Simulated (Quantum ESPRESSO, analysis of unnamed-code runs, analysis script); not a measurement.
# Calculated records

### V_O in Li2O (Fm-3m): levels and formation energies (Quantum ESPRESSO)

The cell holds 80 atoms: 54 Li and 26 O. Its edges and angles: a = 9.719 Å, b = 9.719 Å, c = 9.719 Å, α = 60.0°, β = 60.0°, γ = 60.0°. It derives from Li2O (space group Fm-3m). Nearest the centre at fractional (0.667, 0.333, 0.667): Li31 at 2.16 Å, Li44 at 2.16 Å, Li40 at 2.16 Å, Li62 at 2.16 Å, Li34 at 2.16 Å, Li68 at 2.16 Å, Li71 at 2.17 Å, Li58 at 2.17 Å. The cell carries charge +1.

| Item | Value |
| --- | --- |
| method | Quantum ESPRESSO plane-wave DFT, PBEsol, GBRV 1.5 PBEsol potentials; relaxation of all atoms of a defect supercell at fixed charge in a uniform background (and 2 further levels or steps) |
| program | Quantum ESPRESSO 7.5 and analysis script |
| settings of one run | k points one point (1/4, 1/4, 1/4), cutoff 544.228 eV, 163 bands, potential files Li: li_pbesol_v1.4.uspp.F.UPF, O: o_pbesol_v1.2.uspp.F.UPF, valence Li: 3.0, O: 6.0 e, potential kinds Li: us, O: us, pp set GBRV 1.5 PBEsol, ecut scale 0.9, cell from relaxed with Quantum ESPRESSO at this level in an earlier run |
| cost | 3 runs, 5.2 min in all on 4 MPI ranks of Arm Neoverse V2, shared host (the runs of this entry) |
| notes | The cell carries charge +1 in a uniform background. The program’s warnings: SCF correction compared to forces is large and the system is metallic, specify occupations. Limits: one k-point off the zone centre stands for the whole zone; PBEsol makes the gap too small and tends to spread out bound carriers. |
| gap of the host | 4.89 eV |
| level (plus 2/plus 1) | 1.24 eV above the valence top |
| level (plus 1/0) | 2.53 eV above the valence top |
| formation energy at charge plus 2, Fermi level at the valence top, the exchanged atoms from their elements | 2.84 eV |
| formation energy at charge plus 1, Fermi level at the valence top, the exchanged atoms from their elements | 4.07 eV |
| formation energy at charge 0, Fermi level at the valence top, the exchanged atoms from their elements | 6.61 eV |

With Quantum ESPRESSO, V_O has (+2/+1) at 1.24 and (+1/0) at 2.53 eV above the valence top, in a gap of 4.89 eV (charges 0 to +2 were run). The largest correction, 0.878 eV at charge +2, is 1.294 eV from the point charge and -0.415 eV from the shift.

[Hosts, paths, dates, database ids (printed as entryN), source tags and the programs' standing remarks are cut or masked in the printed files.]
